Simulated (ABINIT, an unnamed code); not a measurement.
# InP (F-43m): elastic constants by linear response, part 2 of 3

Aim: elastic and dielectric response of InP (F-43m).

ABINIT 10.8.3; DFT LDA, scalar-relativistic, plane waves, HGH norm-conserving pseudopotentials.

So far. Step 2 (Relaxing the cell and atoms): The volume changes by -4.9 % from the cell with which this run began. Step 5 (Linear response at Γ): The acoustic modes at Γ come out as far as 0.7 cm⁻¹ from zero, where they should vanish, a small numerical error; the Born charges miss their sum rule by 4.0e-4 e, which is good. The relaxed cell has a = 5.727 Å (conventional setting).

The database entry behind the starting cell differs from later determinations by our own check (0.1 to 0.3 % short, probably kX units), so it need not match the best structure at ambient conditions.

## 6. Zone-centre analysis

anaddb reads the merged derivatives, imposes the acoustic sum rule and charge neutrality, and adds the LO-TO term along chosen directions. Relaxed-ion constants follow from the clamped ones, the internal strain and the force constants.

anaddb.abi

```
ddb_filepath "gamma_DDB"
output_file "anaddb.abo"
outdata_prefix "anaddb"
asr 1
chneut 1
enunit 2
eivec 1
nph1l 1
qph1l 0.0 0.0 0.0 1.0
dieflag 3
nph2l 3
qph2l 
    1.0 0.0 0.0 0.0
    0.0 0.0 1.0 0.0
    1.0 1.0 1.0 0.0
elaflag 3
instrflag 1
piezoflag 3
```

mrgddb.in

```
gamma_DDB
merged
2
dfpt_gammao_DS2_DDB
gso_DDB
```

On the command line:

```console
> mrgddb < mrgddb.in > mrgddb.log
> OMP_NUM_THREADS=1 anaddb anaddb.abi > anaddb.log
```

anaddb.abo, the main output file:

```text
[banners, grids, parts of the stress and lines that vanish by symmetry left out]
-outvars_anaddb: echo values of input variables ----------------------

 Flags :
[...]
Dielectric Tensor and Effective Charges
[...]
Effective charge tensors after
[...]
Phonon wavevector (reduced coordinates) :  0.00000  0.00000  0.00000
 Phonon energies in Hartree :
[...]
Phonon energies in meV     :
-  0.000000E+00  0.000000E+00  0.000000E+00  3.861713E+01  3.861713E+01
-  3.861713E+01
 Phonon frequencies in cm-1    :
-  0.000000E+00  0.000000E+00  0.000000E+00  3.114682E+02  3.114682E+02
-  3.114682E+02
 Phonon frequencies in Thz     :
-  0.000000E+00  0.000000E+00  0.000000E+00  9.337581E+00  9.337581E+00
-  9.337581E+00
 Phonon energies in Kelvin  :
-  0.000000E+00  0.000000E+00  0.000000E+00  4.481332E+02  4.481332E+02
-  4.481332E+02
[...]
-  1  0.00000000E+00  0.00000000E+00 -1.93977107E-03
-     0.00000000E+00  0.00000000E+00  0.00000000E+00
-  2  0.00000000E+00  0.00000000E+00 -1.93977105E-03
-     0.00000000E+00  0.00000000E+00  0.00000000E+00
[...]
-  1  0.00000000E+00 -1.93977107E-03  0.00000000E+00
-     0.00000000E+00  0.00000000E+00  0.00000000E+00
-  2  0.00000000E+00 -1.93977105E-03  0.00000000E+00
-     0.00000000E+00  0.00000000E+00  0.00000000E+00
[...]
-  1  1.93977108E-03  0.00000000E+00  0.00000000E+00
-     0.00000000E+00  0.00000000E+00  0.00000000E+00
-  2  1.93977105E-03  0.00000000E+00  0.00000000E+00
-     0.00000000E+00  0.00000000E+00  0.00000000E+00
[...]
-  1  0.00000000E+00  0.00000000E+00  1.00748521E-03
-     0.00000000E+00  0.00000000E+00  0.00000000E+00
-  2  0.00000000E+00  0.00000000E+00 -3.73475633E-03
-     0.00000000E+00  0.00000000E+00  0.00000000E+00
[...]
-  1  1.27785598E-07  1.00748520E-03  0.00000000E+00
-     0.00000000E+00  0.00000000E+00  0.00000000E+00
-  2 -4.73702308E-07 -3.73475630E-03  0.00000000E+00
-     0.00000000E+00  0.00000000E+00  0.00000000E+00
[...]
-  1  1.00748520E-03 -1.27785598E-07  0.00000000E+00
-     0.00000000E+00  0.00000000E+00  0.00000000E+00
-  2 -3.73475630E-03  4.73702308E-07  0.00000000E+00
-     0.00000000E+00  0.00000000E+00  0.00000000E+00
[...]
-     1          0.000000     0.000000    -0.000000     0.000000
-     2          0.000000    -0.000000    -0.000000     0.000000
-     3          0.000000     0.000000     0.000000     0.000000
-     4          0.000000     0.000000     2.885970     2.885970
-     5          0.000366     2.885970    -0.000000     2.885970
-     6          2.885970    -0.000366    -0.000000     2.885970
[...]
-   1     Real    0.0000E+00  0.0000E+00  0.0000E+00  0.0000E+00  0.0000E+00  0.0000E+00  0.0000E+00
[...]
-   2     Real    0.0000E+00  0.0000E+00  0.0000E+00  0.0000E+00  0.0000E+00  0.0000E+00  0.0000E+00
[...]
-   3     Real    0.0000E+00  0.0000E+00  0.0000E+00  0.0000E+00  0.0000E+00  0.0000E+00  0.0000E+00
[...]
-   4     Real    0.0000E+00  0.0000E+00  1.2463E-04  0.0000E+00  0.0000E+00  0.0000E+00  1.2463E-04
[...]
-   5     Real    2.0049E-12  1.2463E-04  0.0000E+00  1.5807E-08  0.0000E+00  0.0000E+00  1.2463E-04
[...]
-   6     Real    1.2463E-04  2.0049E-12  0.0000E+00 -1.5807E-08  0.0000E+00  0.0000E+00  1.2463E-04
[...]
Phonon at Gamma, with non-analyticity in the
[...]
Phonon energies in Hartree :
[...]
Phonon energies in meV     :
-  0.000000E+00  0.000000E+00  0.000000E+00  3.861713E+01  3.861713E+01
-  4.324957E+01
 Phonon frequencies in cm-1    :
-  0.000000E+00  0.000000E+00  0.000000E+00  3.114682E+02  3.114682E+02
-  3.488313E+02
 Phonon frequencies in Thz     :
-  0.000000E+00  0.000000E+00  0.000000E+00  9.337581E+00  9.337581E+00
-  1.045770E+01
 Phonon energies in Kelvin  :
-  0.000000E+00  0.000000E+00  0.000000E+00  4.481332E+02  4.481332E+02
-  5.018904E+02
[...]
-  1  0.00000000E+00  0.00000000E+00 -1.93977107E-03
-     0.00000000E+00  0.00000000E+00  0.00000000E+00
-  2  0.00000000E+00  0.00000000E+00 -1.93977105E-03
-     0.00000000E+00  0.00000000E+00  0.00000000E+00
[...]
Phonon at Gamma, with non-analyticity in the
[...]
Phonon energies in Hartree :
[...]
Phonon energies in meV     :
-  0.000000E+00  0.000000E+00  0.000000E+00  3.861713E+01  3.861713E+01
-  4.324957E+01
 Phonon frequencies in cm-1    :
-  0.000000E+00  0.000000E+00  0.000000E+00  3.114682E+02  3.114682E+02
-  3.488313E+02
 Phonon frequencies in Thz     :
-  0.000000E+00  0.000000E+00  0.000000E+00  9.337581E+00  9.337581E+00
-  1.045770E+01
 Phonon energies in Kelvin  :
-  0.000000E+00  0.000000E+00  0.000000E+00  4.481332E+02  4.481332E+02
-  5.018904E+02
[...]
Phonon at Gamma, with non-analyticity in the
[...]
Phonon energies in Hartree :
[...]
Phonon energies in meV     :
-  0.000000E+00  0.000000E+00  0.000000E+00  3.861713E+01  3.861713E+01
-  4.324957E+01
 Phonon frequencies in cm-1    :
-  0.000000E+00  0.000000E+00  0.000000E+00  3.114682E+02  3.114682E+02
-  3.488313E+02
 Phonon frequencies in Thz     :
-  0.000000E+00  0.000000E+00  0.000000E+00  9.337581E+00  9.337581E+00
-  1.045770E+01
 Phonon energies in Kelvin  :
-  0.000000E+00  0.000000E+00  0.000000E+00  4.481332E+02  4.481332E+02
-  5.018904E+02
[...]
-  1  0.00000000E+00 -1.93977106E-03 -2.33617308E-07
-     0.00000000E+00  0.00000000E+00  0.00000000E+00
-  2  0.00000000E+00 -1.93977104E-03 -2.33619024E-07
-     0.00000000E+00  0.00000000E+00  0.00000000E+00
[...]
-  1  1.93977107E-03  0.00000000E+00  0.00000000E+00
-     0.00000000E+00  0.00000000E+00  0.00000000E+00
-  2  1.93977105E-03  0.00000000E+00  0.00000000E+00
-     0.00000000E+00  0.00000000E+00  0.00000000E+00
[...]
-  1  1.41118332E-04  6.31279448E-04 -7.72397779E-04
-     0.00000000E+00  0.00000000E+00  0.00000000E+00
-  2 -5.23126866E-04 -2.34015833E-03  2.86328520E-03
-     0.00000000E+00  0.00000000E+00  0.00000000E+00
[...]
-  1  8.10413425E-04 -5.27418773E-04 -2.82994652E-04
-     0.00000000E+00  0.00000000E+00  0.00000000E+00
-  2 -3.00420952E-03  1.95514592E-03  1.04906360E-03
-     0.00000000E+00  0.00000000E+00  0.00000000E+00
[...]
Direction                     Dielectric constant
[...]
Elastic Tensor (clamped ion) (unit:10^2GP):
[...]
Elastic Tensor (relaxed ion) (unit:10^2GP):
[...]
Calculation of the tensor related to piezoelectric effetc
[...]
Proper piezoelectric constants (clamped ion) (unit:c/m^2)
[...]
Increase cutoff energy or k-points sampling.
[...]
Proper piezoelectric constants (relaxed ion) (unit:c/m^2)
[...]
-0.00000000      0.00048962     -0.00000000
     -0.00000000      0.00000000      0.00048968
-
```

This step gave:

- mean static dielectric constant: 12.10
- highest mode moved by the LO-TO term: 348.8 cm⁻¹

No LO-TO term; unit eigenvectors of the mass-weighted matrix, from anaddb's displacements. The modes at Γ (shares of kinetic energy by element, %):

| mode | frequency (cm⁻¹) | symmetry | In % | P % |
| --- | --- | --- | --- | --- |
| 1 | 0.0 | acoustic | 79 | 21 |
| 2 | 0.0 | acoustic | 79 | 21 |
| 3 | 0.0 | acoustic | 79 | 21 |
| 4 | 311.5 | T2 | 21 | 79 |
| 5 | 311.5 | T2 | 21 | 79 |
| 6 | 311.5 | T2 | 21 | 79 |

Displacements in mode 5 (311.5 cm⁻¹), the largest set to 1:
```
In1  0.00  0.27  0.00
P2   0.00 -1.00  0.00
```

Trace of the oscillator strength, degenerate modes summed. Infrared lines, with heights relative to the strongest:

| position (cm⁻¹) | lines merged | IR intensity, relative |
| --- | --- | --- |
| 312 | 3 | 100 |

Static dielectric tensor (ions relaxed, fixed cell):

```
12.10  0.00  0.00
 0.00 12.10  0.00
 0.00  0.00 12.10
```

The elastic and piezoelectric tensors in this log are not taken as results: a check by finite strains did not confirm the stiffness within 3 %.

The rule moves no optical mode by more than 0.1 cm⁻¹.

## 7. Sum rules set otherwise (asr 0)

Without the rule the raw error of the acoustic modes shows.

anaddb.abi: that of step 6 with these lines changed.

```diff
@@ -3,4 +3,4 @@
 outdata_prefix "anaddb"
-asr 1
-chneut 1
+asr 0
+chneut 0
 enunit 2
```

mrgddb.in is that of step 6.

anaddb.abo, the main output file:

```text
[banners, grids, parts of the stress and lines that vanish by symmetry left out]
-outvars_anaddb: echo values of input variables ----------------------

 Flags :
[...]
Dielectric Tensor and Effective Charges
[...]
Effective charge tensors after
[...]
Phonon wavevector (reduced coordinates) :  0.00000  0.00000  0.00000
 Phonon energies in Hartree :
[...]
Phonon energies in meV     :
-  8.002536E-02  8.002536E-02  8.002539E-02  3.861743E+01  3.861743E+01
-  3.861743E+01
 Phonon frequencies in cm-1    :
-  6.454480E-01  6.454481E-01  6.454483E-01  3.114706E+02  3.114706E+02
-  3.114706E+02
 Phonon frequencies in Thz     :
-  1.935005E-02  1.935005E-02  1.935005E-02  9.337654E+00  9.337654E+00
-  9.337654E+00
 Phonon energies in Kelvin  :
-  9.286557E-01  9.286558E-01  9.286561E-01  4.481367E+02  4.481367E+02
-  4.481367E+02
[...]
-  1  0.00000000E+00  0.00000000E+00  1.93977923E-03
-     0.00000000E+00  0.00000000E+00  0.00000000E+00
-  2  0.00000000E+00  0.00000000E+00  1.93974083E-03
-     0.00000000E+00  0.00000000E+00  0.00000000E+00
[...]
-  1  0.00000000E+00  1.93977923E-03  0.00000000E+00
-     0.00000000E+00  0.00000000E+00  0.00000000E+00
-  2  0.00000000E+00  1.93974083E-03  0.00000000E+00
-     0.00000000E+00  0.00000000E+00  0.00000000E+00
[...]
-  1  1.93977923E-03  0.00000000E+00  0.00000000E+00
-     0.00000000E+00  0.00000000E+00  0.00000000E+00
-  2  1.93974083E-03  0.00000000E+00  0.00000000E+00
-     0.00000000E+00  0.00000000E+00  0.00000000E+00
[...]
-  1  0.00000000E+00 -1.15720505E-07  1.00746951E-03
-     0.00000000E+00  0.00000000E+00  0.00000000E+00
-  2  0.00000000E+00  4.28985393E-07 -3.73477200E-03
-     0.00000000E+00  0.00000000E+00  0.00000000E+00
[...]
-  1  1.24427048E-07  1.00746950E-03  1.15717504E-07
-     0.00000000E+00  0.00000000E+00  0.00000000E+00
-  2 -4.61261259E-07 -3.73477197E-03 -4.28974267E-07
-     0.00000000E+00  0.00000000E+00  0.00000000E+00
[...]
-  1  1.00746951E-03 -1.24424256E-07  0.00000000E+00
-     0.00000000E+00  0.00000000E+00  0.00000000E+00
-  2 -3.73477200E-03  4.61250911E-07  0.00000000E+00
-     0.00000000E+00  0.00000000E+00  0.00000000E+00
[...]
-     1         -0.000000     0.000000    -0.000251     0.000251
-     2         -0.000000    -0.000251    -0.000000     0.000251
-     3         -0.000251     0.000000     0.000000     0.000251
-     4          0.000070    -0.000332     2.886103     2.886103
-     5          0.000356     2.886103     0.000331     2.886103
-     6          2.886103    -0.000356    -0.000070     2.886103
[...]
-   1     Real    0.0000E+00  0.0000E+00  4.7227E-13  0.0000E+00  0.0000E+00  0.0000E+00  4.7227E-13
[...]
-   2     Real    0.0000E+00  4.7227E-13  0.0000E+00  0.0000E+00  0.0000E+00  0.0000E+00  4.7227E-13
[...]
-   3     Real    4.7227E-13  0.0000E+00  0.0000E+00  0.0000E+00  0.0000E+00  0.0000E+00  4.7227E-13
[...]
-   4     Real    7.2485E-14  1.6444E-12  1.2464E-04 -3.4525E-13  3.0057E-09 -1.4316E-08  1.2464E-04
[...]
-   5     Real    1.9012E-12  1.2464E-04  1.6443E-12  1.5394E-08  1.7681E-12  1.4316E-08  1.2464E-04
[...]
-   6     Real    1.2464E-04  1.9011E-12  7.2570E-14 -1.5393E-08 -3.0075E-09  3.7143E-13  1.2464E-04
[...]
Phonon at Gamma, with non-analyticity in the
[...]
Phonon energies in Hartree :
[...]
Phonon energies in meV     :
-  8.002536E-02  8.002536E-02  8.003255E-02  3.861743E+01  3.861743E+01
-  4.325027E+01
 Phonon frequencies in cm-1    :
-  6.454480E-01  6.454481E-01  6.455060E-01  3.114706E+02  3.114706E+02
-  3.488370E+02
 Phonon frequencies in Thz     :
-  1.935005E-02  1.935005E-02  1.935178E-02  9.337654E+00  9.337654E+00
-  1.045787E+01
 Phonon energies in Kelvin  :
-  9.286557E-01  9.286558E-01  9.287392E-01  4.481367E+02  4.481367E+02
-  5.018985E+02
[...]
-  1  0.00000000E+00  0.00000000E+00  1.93977923E-03
-     0.00000000E+00  0.00000000E+00  0.00000000E+00
-  2  0.00000000E+00  0.00000000E+00  1.93974083E-03
-     0.00000000E+00  0.00000000E+00  0.00000000E+00
[...]
Phonon at Gamma, with non-analyticity in the
[...]
Phonon energies in Hartree :
[...]
Phonon energies in meV     :
-  8.002536E-02  8.002539E-02  8.003251E-02  3.861743E+01  3.861743E+01
-  4.325027E+01
 Phonon frequencies in cm-1    :
-  6.454481E-01  6.454483E-01  6.455058E-01  3.114706E+02  3.114706E+02
-  3.488370E+02
 Phonon frequencies in Thz     :
-  1.935005E-02  1.935005E-02  1.935178E-02  9.337654E+00  9.337654E+00
-  1.045787E+01
 Phonon energies in Kelvin  :
-  9.286558E-01  9.286561E-01  9.287388E-01  4.481367E+02  4.481367E+02
-  5.018985E+02
[...]
Phonon at Gamma, with non-analyticity in the
[...]
Phonon energies in Hartree :
[...]
Phonon energies in meV     :
-  8.002536E-02  8.002538E-02  8.003253E-02  3.861743E+01  3.861743E+01
-  4.325027E+01
 Phonon frequencies in cm-1    :
-  6.454481E-01  6.454482E-01  6.455059E-01  3.114706E+02  3.114706E+02
-  3.488370E+02
 Phonon frequencies in Thz     :
-  1.935005E-02  1.935005E-02  1.935178E-02  9.337654E+00  9.337654E+00
-  1.045787E+01
 Phonon energies in Kelvin  :
-  9.286557E-01  9.286560E-01  9.287389E-01  4.481367E+02  4.481367E+02
-  5.018985E+02
[...]
-  1  1.56997355E-03 -9.54854227E-04 -6.21433750E-04
-     0.00000000E+00  0.00000000E+00  0.00000000E+00
-  2  1.56994253E-03 -9.54835259E-04 -6.21421383E-04
-     0.00000000E+00  0.00000000E+00  0.00000000E+00
[...]
-  1  1.12302928E-03  1.11905124E-03  1.11773064E-03
-     0.00000000E+00  0.00000000E+00  0.00000000E+00
-  2  1.12297287E-03  1.11899492E-03  1.11767434E-03
-     0.00000000E+00  0.00000000E+00  0.00000000E+00
[...]
-  1  1.41117445E-04  6.31268758E-04 -7.72386202E-04
-     0.00000000E+00  0.00000000E+00  0.00000000E+00
-  2 -5.23133928E-04 -2.34016500E-03  2.86329893E-03
-     0.00000000E+00  0.00000000E+00  0.00000000E+00
[...]
-  1  8.10400569E-04 -5.27411576E-04 -2.82988993E-04
-     0.00000000E+00  0.00000000E+00  0.00000000E+00
-  2 -3.00422130E-03  1.95515792E-03  1.04906338E-03
-     0.00000000E+00  0.00000000E+00  0.00000000E+00
[...]
Direction                     Dielectric constant
[...]
Increase cutoff energy or k-points sampling.
[...]
increase cutoff energy or k-points sampling.
[...]
Elastic Tensor (clamped ion) (unit:10^2GP):
[...]
Elastic Tensor (relaxed ion) (unit:10^2GP):
[...]
Calculation of the tensor related to piezoelectric effetc
[...]
Proper piezoelectric constants (clamped ion) (unit:c/m^2)
[...]
Increase cutoff energy or k-points sampling.
[...]
Proper piezoelectric constants (relaxed ion) (unit:c/m^2)
[...]
-0.00000000      0.00048962     -0.00000000
     -0.00000000      0.00000000      0.00048968
-
```

Zone-centre frequencies as printed; negative means imaginary. Modes:

| mode | frequency (cm⁻¹) |
| --- | --- |
| 1 | 0.65 |
| 2 | 0.65 |
| 3 | 0.65 |
| 4 | 311.5 |
| 5 | 311.5 |
| 6 | 311.5 |

The elastic and piezoelectric tensors in this log are not taken as results: a check by finite strains did not confirm the stiffness within 3 %.

(Part 2 of 3 ends here.)

[Host names and launcher messages were left out of these logs when they were recorded.]

[Logs are printed without paths, hosts, clocks, repeated set-up lines and the standing remarks that a program may print on its own settings, such as how far it seeks lower states.]

[Hosts, paths, dates, database ids (printed as entryN), source tags and the programs' standing remarks are cut or masked in the printed files.]
